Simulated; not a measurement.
## Electron–phonon scattering in Ta2CS2 (R-3m)

How good a conductor is Ta2CS2 (R-3m) when only phonons scatter, and how much computing does the answer need?

Calculated with an electronic-structure code; DFT PBEsol, scalar-relativistic, plane waves, PAW.

Report form: the programs' logs are mostly left out.

**1. Starting point**

The structure is trigonal, space group R-3m (No. 166). The conventional cell has a = 3.288 Å, b = 3.288 Å, c = 26.594 Å, α = 90.00°, β = 90.00°, γ = 120.00°. Nearest to Ta lie 3 C at 2.24 Å and 3 S at 2.48 Å. C has 6 Ta at 2.24 Å nearest. S has 3 Ta at 2.48 Å nearest. Farther neighbours and most contacts between anions are not listed.

**2. Relaxation**

The structure is brought to rest under this functional.

The input, input.yaml:

```yaml
crystal:
  lattice:
    - [1.6439214116, 0.9491184695, 8.8648182463]
    - [-1.6439214116, 0.9491184695, 8.8648182463]
    - [0.0, -1.8982369391, 8.8648182463]
  atoms:
    - { symbol: Ta, position: [0.6221631, 0.6221631, 0.6221631] }
    - { symbol: Ta, position: [0.3778369, 0.3778369, 0.3778369] }
    - { symbol: C, position: [0.0, 0.0, 0.0] }
    - { symbol: S, position: [0.77142196, 0.77142196, 0.77142196] }
    - { symbol: S, position: [0.22857804, 0.22857804, 0.22857804] }
kpoints:
  mp_grid: { grid: [9, 9, 9] }
hamiltonian:
  xc: pbesol
scf:
  occupations: { method: gaussian, width: 0.1 }
output:
  forces: true
  stress: true
  eigenvalues: true
relax:
  adjacent_minimum: "off"
  f_tol: 0.005
  max_steps: 80
  cell: { stress_tol: 0.05 }
```

Started as:

```console
dft run input.yaml --threads 16 --pin off --max-ram 61440MiB --backend cuda --events-out ev --progress --plain --runs-dir out
```

Elapsed: 7.6 s, on 1 × NVIDIA GB200 with 16 threads of Arm Neoverse V2, shared host; peak memory 1.1 GiB; 20 s of CPU time.

The steps of the relaxation:

```csv
step,energy less that of the first step (eV),largest force component (eV/Å),pressure (GPa),volume (Å³)
1,0.0000,0.3440,-3.71,82.99
2,0.0044,0.1285,2.61,77.66
3,-0.0336,0.0930,0.06,80.15
4,-0.0350,0.0188,-0.04,79.50
5,-0.0352,0.0636,0.34,79.19
6,-0.0355,0.0081,0.03,79.17
7,-0.0355,0.0009,0.00,79.16
8*,-0.0337,0.0012,-0.03,79.16
```

Relaxation steps marked * repeat the geometry before them on a plane-wave basis chosen anew for their cell, so energy and pressure can jump there. Relaxation step 2 was tried and not accepted.

The run keeps the 12 symmetry operations that it works with, so distortions that break them were not tested.

```csv
"conventional cell, symmetrised",before,after,change
a (Å),3.288,3.250,-1.1 %
b (Å),3.288,3.250,-1.1 %
c (Å),26.594,25.957,-2.4 %
volume (Å³/atom),16.60,15.83,-4.6 %
```

The atoms that moved most (Å, as changes of fractional coordinates times the final cell):

```csv
atom,dx,dy,dz,length
S5,0.000,0.000,-0.077,0.077
S4,0.000,0.000,0.077,0.077
Ta1,0.000,0.000,-0.023,0.023
Ta2,0.000,0.000,0.023,0.023
```

Numbers from this step:

| Property | Result |
| --- | --- |
| pressure | -0.03095 GPa |
| volume per atom | 15.83 Å³/atom |
| metallic on mesh | yes |
| gap on the k-mesh | 0 eV |

The largest force is now 0.0012 eV/Å and the largest stress component 0.039 GPa.

**3. Tight relaxation**

Residual forces and stress shift phonon frequencies, so the cell is relaxed again, with tight thresholds and the mesh and smearing of this input.

The input, input.yaml:

```yaml
crystal:
  lattice:
    - [1.6251538137, 0.9382829918, 8.6524209196]
    - [-1.6251538137, 0.9382829918, 8.6524209196]
    - [0.0, -1.8765659836, 8.6524209196]
  atoms:
    - { symbol: Ta, position: [0.6212799796, 0.6212799796, 0.6212799796] }
    - { symbol: Ta, position: [0.3787200204, 0.3787200204, 0.3787200204] }
    - { symbol: C, position: [0.0, 0.0, 0.0] }
    - { symbol: S, position: [0.7744008283, 0.7744008283, 0.7744008283] }
    - { symbol: S, position: [0.2255991717, 0.2255991717, 0.2255991717] }
kpoints:
  mp_grid: { grid: [9, 9, 9] }
hamiltonian:
  xc: pbesol
scf:
  occupations: { method: methfessel_paxton, width: 0.2 }
output:
  forces: true
  stress: true
  eigenvalues: true
relax:
  adjacent_minimum: "off"
  f_tol: 0.001
  max_steps: 60
  cell: { stress_tol: 0.01 }
```

Run time: 7.2 s. Hardware: 1 × NVIDIA GB200 with 16 threads; peak memory 1.1 GiB.

Little changed from the start: no atom moved by 0.005 Å and no cell edge by 0.1 %.

This step gave:

```yaml
pressure: -8.68e-5 GPa
volume_per_atom: 15.81 Å³/atom
```

The largest force is now 5.7e-5 eV/Å and the largest stress component 0.0012 GPa, small enough for phonons.

**4. Electron–phonon run: q 3×3×3, k 9×9×9, scattering 18×18×18**

Phonons, couplings and the Boltzmann equation in one run.

The input, input.yaml:

```yaml
crystal:
  lattice:
    - [1.6249557208, 0.9381686228, 8.6444860837]
    - [-1.6249557208, 0.9381686228, 8.6444860837]
    - [0.0, -1.8763372457, 8.6444860837]
  atoms:
    - { symbol: Ta, position: [0.6212384652, 0.6212384652, 0.6212384652] }
    - { symbol: Ta, position: [0.3787615348, 0.3787615348, 0.3787615348] }
    - { symbol: C, position: [0.0, 0.0, 0.0] }
    - { symbol: S, position: [0.7745082403, 0.7745082403, 0.7745082403] }
    - { symbol: S, position: [0.2254917597, 0.2254917597, 0.2254917597] }
kpoints:
  mp_grid: { grid: [9, 9, 9] }
hamiltonian:
  xc: pbesol
scf:
  occupations: { method: methfessel_paxton, width: 0.2 }
output:
  eigenvalues: true
phonons:
  method: dfpt
  qmesh: [3, 3, 3]
  temperatures: { t_max: 1000, t_step: 50 }
  qpath:
    path:
      - [[0.0, 0.0, 0.0], [0.5, 0.5, 0.5]]
      - [[0.5, 0.0, 0.0], [0.0, 0.0, 0.0]]
    npoints: 6
  electrical_resistivity:
    mesh: [18, 18, 18]
    temperatures: [20.0, 50.0, 80.0, 100.0, 150.0, 200.0, 273.0, 300.0, 400.0, 500.0, 600.0, 800.0]
  superconductivity: { mesh: [18, 18, 18] }
```

Run time: 1.7 min. Hardware: 1 × NVIDIA GB200 with 16 threads; peak memory 5.6 GiB.

Numbers from this step:

- zero-point energy: 0.2766 eV/cell
- share of imaginary modes in the plain interpolation between solved wavevectors: 0
- highest frequency, solved or plainly interpolated: 646.1 cm⁻¹
- Debye temperature (second moment): 649 K
- resistivity at 300 K: 114.6 μΩ cm, mean of the axes
- coupling constant λ: 0.6078
- density of states at the Fermi level: 0.6183 states/eV a spin and cell
- log mean phonon energy ħω_log: 15.07 meV
- transport coupling constant λ_tr: 0.8534, 0.8534, 0.6333 (xx, yy, zz)
- Drude plasma energy: 4.855, 4.855, 1.606 eV (xx, yy, zz)
- resistivity times mean free path: 13.94, 13.94, 125.7 × 10⁻¹⁶ Ω m² (xx, yy, zz)
- second-moment phonon energy ħω₂: 29.48 meV

Solved on the 3×3×3 mesh alone; all other wavevectors are interpolated. The phonon branches at the labelled points (cm⁻¹):

```csv
point,branch 1,branch 2,branch 3,branch 4,branch 12,branch 13,branch 14,branch 15
Γ,0,0,0,116,384,596,622,622
halfway,9,9,14,116,382,595,621,621
T,12,12,23,115,375,593,620,620
jump to L,106,114,135,142,348,588,640,643
halfway,79,94,125,133,361,592,642,644
Γ,0,0,0,116,384,596,622,622
```

The Eliashberg function α²F has structure finer than the step of the table below, so its rows give means over 2.5 meV, whole bins alone (the curve runs from 0.313 to 79.8 meV). Peaks (meV: height): α²F 13.46: 0.475, 19.09: 0.364, 34.11: 0.117, 42.87: 0.110, 72.91: 0.789, 79.17: 0.823; α²F tr 13.46: 0.703, 19.09: 0.593, 42.87: 0.125, 72.91: 0.829, 79.17: 0.974.

Eliashberg function α²F against phonon energy; means over each step:

```csv
phonon energy (meV),α²F,α²F tr
2.5,0.00169,0.00142
5.0,0.0469,0.0560
7.5,0.151,0.198
10.0,0.121,0.176
12.5,0.275,0.413
15.0,0.245,0.309
17.5,0.0962,0.128
20.0,0.210,0.309
22.5,0.00991,0.00846
25.0,0,0
27.5,0.00347,0.00199
30.0,0.0760,0.0530
32.5,0.100,0.0716
35.0,0.0802,0.0640
37.5,0.0542,0.0427
40.0,0.0366,0.0342
42.5,0.0676,0.0765
45.0,0.0329,0.0375
47.5,0.00681,0.00556
50.0,0,0
52.5,0,0
55.0,0,0
57.5,0,0
60.0,0,0
62.5,0,0
65.0,0,0
67.5,0,0
70.0,0,0
72.5,0.288,0.315
75.0,0.0302,0.0395
77.5,0.298,0.338
```

Resistivity, by row:

```csv
T (K),ρ_xx (μΩ cm),ρ_yy,ρ_zz,"ρ by Ziman's lowest order, mean","ρ by relaxation times, mean",within 2 % of the coarser mesh
20,0.1195,0.1195,1.328,0.9043,0.5333,no
50,2.706,2.706,19.56,9.725,7.887,no
80,6.982,6.982,47.72,21.97,19.26,no
100,9.91,9.91,67.34,30.42,27.19,no
150,17.16,17.16,116.6,51.84,47.13,no
200,24.44,24.44,166.3,73.69,67.26,no
273,35.17,35.17,238.9,106.1,96.77,no
300,39.16,39.16,265.5,118.1,107.6,no
400,53.86,53.86,361,162.2,146.7,no
500,68.42,68.42,451.3,205.4,184,no
600,82.79,82.79,536.5,247.4,219.4,no
800,111,111,694.8,327.9,286.1,no
```

Some points of the scattering mesh along the symmetry lines, up to three branches each (those of largest λ), at most 39 rows; the frequencies are those of the scattering step, which can differ from the solved and plainly interpolated ones; single rows converge slowly. Mode couplings:

```csv
q1,q2,q3,branch,ħω (meV),λ_q,half width (meV)
0.1667,0.1667,0.1667,3,1.19,0.41,0.00112
0.1667,0.1667,0.1667,7,29.1,0.208,0.343
0.1667,0.1667,0.1667,8,29.1,0.208,0.343
0.5,0.5,0.5,3,2.81,0.0863,0.00133
0.5,0.5,0.5,7,28.83,0.172,0.278
0.5,0.5,0.5,8,28.83,0.172,0.278
0.5,0,0,1,13.11,0.1,0.0334
0.5,0,0,2,14.13,0.188,0.073
0.5,0,0,6,19.59,0.161,0.12
0.1667,0,0,2,8.99,0.0408,0.00641
0.1667,0,0,3,12.64,0.0252,0.00781
0.1667,0,0,7,30.7,0.0266,0.0487
```

The Eliashberg function α²F has structure finer than the step of the table below, so its rows give means over 2.5 meV, whole bins alone (the curve runs from 0.313 to 79.8 meV). Peaks (meV: height): α²F 13.46: 0.475, 19.09: 0.364, 72.91: 0.789, 79.17: 0.823; Ta 6.57: 0.178, 13.46: 0.457, 19.09: 0.347; C 72.91: 0.775, 79.17: 0.809; S 31.61: 0.103, 34.11: 0.109, 39.12: 0.066, 42.87: 0.101.

The Eliashberg function α²F by phonon energy; means over each step:

```csv
phonon energy (meV),α²F,Ta,C,S
2.5,0.00169,0.00138,5.0e-5,2.2e-4
5.0,0.0469,0.0463,1.1e-4,5.2e-4
7.5,0.151,0.150,2.2e-4,0.00142
10.0,0.121,0.118,4.0e-4,0.00232
12.5,0.275,0.265,0.00107,0.00908
15.0,0.245,0.233,8.3e-4,0.0108
17.5,0.0962,0.0897,8.0e-4,0.00569
20.0,0.210,0.193,0.00136,0.0151
22.5,0.00991,0.00853,1.4e-5,0.00135
25.0,0,0,0,0
27.5,0.00347,3.7e-4,0,0.00310
30.0,0.0760,0.00809,0,0.0679
32.5,0.100,0.00977,2.3e-5,0.0905
35.0,0.0802,0.00520,1.0e-4,0.0749
37.5,0.0542,0.00295,1.5e-4,0.0511
40.0,0.0366,0.00145,1.0e-4,0.0350
42.5,0.0676,0.00476,4.8e-5,0.0627
45.0,0.0329,0.00390,9.5e-5,0.0289
47.5,0.00681,0.00107,7.5e-6,0.00574
50.0,0,0,0,0
52.5,0,0,0,0
55.0,0,0,0,0
57.5,0,0,0,0
60.0,0,0,0,0
62.5,0,0,0,0
65.0,0,0,0,0
67.5,0,0,0,0
70.0,0,0,0,0
72.5,0.288,0.00297,0.283,0.00254
75.0,0.0302,4.0e-4,0.0293,4.9e-4
77.5,0.298,0.00361,0.293,0.00132
```

λ by element:

```csv
share in the modes' patterns,λ
Ta,0.4694
C,0.06311
S,0.07535
```

λ by pair of elements:

```csv
motions of the sites of,λ
Ta-Ta,0.7069
Ta-C,-0.2169
Ta-S,-0.1824
C-C,0.1511
C-S,0.02017
S-S,0.129
```

Largest shares of lambda; single rows converge slowly. Strongest modes:

```csv
q1,q2,q3,star,branch,ħω (meV),λ_q,half width (meV)
0.1111,0.4444,-0.2222,12,1,5.171,4.631,0.2405
0.05556,0.3889,-0.2778,12,1,5.171,4.591,0.2384
0,0.3333,-0.3889,12,1,6.64,2.536,0.2172
0.05556,0.4444,-0.2778,12,1,6.635,2.528,0.2162
0.05556,0.3889,-0.3333,12,1,6.645,2.517,0.2159
0.1111,-0.5,-0.2222,12,1,6.63,2.514,0.2147
0.1667,0.4444,-0.1667,12,1,6.627,2.502,0.2134
0.1111,0.3889,-0.2222,12,1,6.624,2.491,0.2123
```

300 K. Table of cumulative share of the conductivity by mean free path:

```csv
mean free path (nm),along x,along z
1.26,0.00272,0.00224
1.41,0.00484,0.00367
1.58,0.00767,0.00653
1.78,0.0114,0.0107
2.00,0.0195,0.0203
2.24,0.0325,0.0335
2.51,0.0564,0.0507
2.82,0.108,0.0815
3.16,0.197,0.151
3.55,0.346,0.268
3.98,0.531,0.502
4.47,0.772,0.731
5.01,0.920,0.897
5.62,0.998,0.998
```

Resistivity by mesh:

```csv
mesh,T (K),mean rho (μΩ cm)
18x18x18,20,0.5223
18x18x18,300,114.6
18x18x18,800,305.6
9x9x9,20,0.3421
9x9x9,300,94.13
9x9x9,800,268.5
```

Rigid bands, phonons held. Density of states per spin and coupling constant against shift of the Fermi level:

```csv
shift of the Fermi level (eV),N (states/eV a spin),λ
-0.240,0.491,0.387
-0.225,0.422,0.384
-0.215,0.418,0.388
-0.200,0.421,0.398
-0.190,0.433,0.412
-0.175,0.459,0.429
-0.160,0.440,0.433
-0.150,0.426,0.441
-0.135,0.437,0.451
-0.125,0.446,0.458
-0.110,0.472,0.480
-0.095,0.486,0.491
-0.085,0.484,0.489
-0.070,0.500,0.503
-0.060,0.518,0.517
-0.045,0.543,0.539
-0.030,0.569,0.563
-0.020,0.585,0.577
-0.005,0.610,0.600
0.005,0.630,0.617
0.020,0.661,0.641
0.030,0.673,0.651
0.045,0.710,0.686
0.060,0.719,0.695
0.070,0.726,0.702
0.085,0.793,0.754
0.095,0.852,0.799
0.110,0.920,0.853
0.125,0.953,0.880
0.135,0.950,0.88
0.150,0.886,0.835
0.160,0.829,0.795
0.175,0.781,0.763
0.190,0.773,0.759
0.200,0.776,0.763
0.215,0.790,0.777
0.225,0.757,0.746
0.240,0.751,0.74
```

The share of the Fermi-level states by lambda of a state:

```csv
lambda of a state,share of the Fermi-level states
0.340,0.0074
0.359,0
0.377,0
0.396,0
0.415,0
0.434,0
0.453,0.0949
0.472,0.0055
0.490,6.0e-4
0.509,0.0014
0.528,0.0214
0.547,0.0726
0.566,0.0278
0.585,0.108
0.604,0.131
0.622,0.118
0.641,0.097
0.660,0.137
0.679,0.098
0.698,0.0357
0.717,0.0239
0.735,0.01
0.754,0.0106
0.773,4.0e-4
```

The modes has structure finer than the step of the table below, so its rows give means over 20 cm⁻¹, whole bins alone (the curve runs from -10 to 676 cm⁻¹). Peaks (cm⁻¹: height): C 589.3: 0.0683, 641.0: 0.0973; S 274.6: 0.0681, 317.7: 0.0571, 343.5: 0.0714; Ta 110.7: 0.0773, 132.3: 0.0790, 158.1: 0.0798.

Phonopy on the run's constants, 21x21x21 mesh, Gaussian sigma 4.9 cm⁻¹. The modes by wavenumber; means over each step; values in 1/cm⁻¹/cell:

```csv
wavenumber (cm⁻¹),C,S,Ta
0,1.0e-5,6.4e-5,3.5e-4
20,8.0e-5,4.6e-4,0.00251
40,1.3e-4,7.4e-4,0.00496
60,1.7e-4,0.00100,0.00890
80,2.3e-4,0.00137,0.0149
100,3.4e-4,0.00256,0.0481
120,3.3e-4,0.00366,0.0680
140,4.9e-4,0.00367,0.0534
160,5.4e-4,0.00539,0.0655
180,4.4e-5,0.00155,0.0106
200,0,2.6e-6,1.6e-5
220,0,3.4e-4,3.9e-5
240,3.2e-7,0.00992,0.00119
260,1.2e-5,0.0410,0.00396
280,3.1e-5,0.0556,0.00327
300,6.7e-5,0.0358,0.00183
320,9.8e-5,0.0439,0.00176
340,5.4e-5,0.0498,0.00352
360,1.2e-4,0.0362,0.00434
380,2.4e-5,0.00617,0.00107
400,0,5.7e-5,1.0e-5
420,0,0,0
440,0,0,0
460,0,0,0
480,0,0,0
500,0,0,0
520,0,0,0
540,0,0,0
560,4.6e-5,0,5.8e-7
580,0.0286,2.3e-4,2.9e-4
600,0.0203,2.5e-4,2.4e-4
620,0.0227,9.9e-5,3.0e-4
640,0.0719,3.5e-4,9.6e-4
660,0.00337,1.5e-5,5.0e-5
```

No LO-TO term; unit eigenvectors of the mass-weighted matrix. The modes at Γ (shares of kinetic energy by element, %):

```csv
mode,frequency (cm⁻¹),symmetry,Ta %,C %,S %
1,0.0,unnamed,83,3,15
2,0.0,unnamed,83,3,15
3,0.0,unnamed,83,3,15
4,116.5,Eg,89,0,11
5,116.5,Eg,89,0,11
6,179.8,A1g,83,0,17
7,235.7,Eg,11,0,89
8,235.7,Eg,11,0,89
9,250.5,Eu,15,0,85
10,250.5,Eu,15,0,85
11,369.1,A2u,16,1,83
12,384.0,A1g,17,0,83
13,596.5,A2u,1,97,2
14,622.4,Eu,3,97,0
15,622.4,Eu,3,97,0
```

Displacements in mode 5 (116.5 cm⁻¹), the largest set to 1:
```
Ta1  0.00  1.00  0.00
Ta2  0.00 -1.00  0.00
C3   0.00  0.00  0.00
S4   0.00 -0.83  0.00
S5   0.00  0.83  0.00
```

Displacements in mode 6 (179.8 cm⁻¹), the largest set to 1:
```
Ta1  0.00  0.00  0.94
Ta2  0.00  0.00 -0.94
C3   0.00  0.00  0.00
S4   0.00  0.00 -1.00
S5   0.00  0.00  1.00
```

The self-energy step met imaginary modes, so this run fell back to plain Fourier phonons and is not comparable with runs that kept it. By its own test the run is not converged in the mesh. λ = 0.608 and 115 μΩ cm at 300 K. The run's own test puts 25 % between its two finest meshes on the component of the resistivity at 300 K that moves most, so it is not converged. By the run's own test λ moves by 18 % between its two finest scattering meshes.

**5. Electron–phonon run: q 6×6×6, k 12×12×12, scattering 24×24×24**

The next rung changes the q mesh, which sets the reach of the force constants and couplings; the k mesh of the density and its response; the scattering mesh, which samples the Fermi surface.

Edit input.yaml of step 4 so:

```diff
@@ -12,3 +12,3 @@
 kpoints:
-  mp_grid: { grid: [9, 9, 9] }
+  mp_grid: { grid: [12, 12, 12] }
 hamiltonian:
@@ -21,3 +21,3 @@
   method: dfpt
-  qmesh: [3, 3, 3]
+  qmesh: [6, 6, 6]
   temperatures: { t_max: 1000, t_step: 50 }
@@ -29,4 +29,4 @@
   electrical_resistivity:
-    mesh: [18, 18, 18]
+    mesh: [24, 24, 24]
     temperatures: [20.0, 50.0, 80.0, 100.0, 150.0, 200.0, 273.0, 300.0, 400.0, 500.0, 600.0, 800.0]
-  superconductivity: { mesh: [18, 18, 18] }
+  superconductivity: { mesh: [24, 24, 24] }
```

Run time: 84 s. Hardware: 1 × NVIDIA GB200 with 16 threads; peak memory 6.2 GiB.

The run ended with an error.

The program's message: “memory limit exceeded: the `electron-phonon scattering` phase needs 72.89 GiB against the run's memory maximum of 60.00 GiB; largest carriers: interpolated states of the phonon self-energy 35.60 GiB, …”

The scattering step needs more memory than the run was given, so this mesh is out of reach here.

**6. What came out**

* run: PBEsol, q 3×3×3, k 9×9×9, scattering 18×18×18
* coupling constant λ: 0.608
* log mean phonon energy ħω_log: 15.1 meV
* states at the Fermi level: 0.618 states/eV/spin/cell
* resistivity at 300 K: 39.2, 39.2, 266 μΩ cm (xx, yy, zz)
* Drude plasma energy: 4.86, 4.86, 1.61 eV (xx, yy, zz)
* resistivity times mean free path: 13.9, 13.9, 126 × 10⁻¹⁶ Ω m² (xx, yy, zz)
* change between its two finest scattering meshes: λ 18 %, resistivity at 300 K 25 %
* time of that run: 1.7 min

On the last rung that gave a resistivity at the base settings (q 3×3×3, k 9×9×9, scattering 18×18×18), Ta2CS2 (R-3m) has λ = 0.61 and a phonon-limited resistivity of 115 μΩ cm at 300 K. Twice the integral of α²F/ω over this curve gives λ = 0.60, half of it from below 14.1 meV. The coupling is moderate (λ = 0.61), so phonons raise the electrons' mass at the Fermi surface by about 61 %, if this value holds on finer meshes. At 800 K the mean free path from ρℓ/ρ falls to about 1.3 nm in the direction where it is shortest, a few atomic spacings, where real metals begin to saturate below the Boltzmann values. By the run's own test λ moves by 18 % between the two scattering meshes. Values of ρ(T) under 50 K rest on the softest modes, mostly interpolated ones, and are the least sure of the table. The high-temperature form ρ = 2π k_B T λ_tr/(ħ ε₀ ω_p²) gives 43.7 μΩ cm along x at 300 K, against 39.2 from the Boltzmann equation. Conduction is anisotropic: the resistivity differs by a factor of 6.8 between the axes. By their share in the modes' patterns, Ta atoms take 77 % of λ. The three lowest branches give 64 % of λ. By the run's own test, which takes the component that moves most, the resistivity at 300 K moves by 25 % between its two finest scattering meshes, so it is not converged. In the run quoted no mode is imaginary at the wavevectors of the 3×3×3 mesh; wavevectors off that mesh are interpolated. Only scattering by harmonic phonons counts; impurities, grain boundaries and thermal expansion are left out. Spin–orbit coupling, left out here, matters for Ta.

[Logs are printed without paths, hosts, clocks, repeated set-up lines and the standing remarks that a program may print on its own settings, such as how far it seeks lower states.]

[Hosts, paths, dates, database ids (printed as entryN), source tags and the programs' standing remarks are cut or masked in the printed files.]
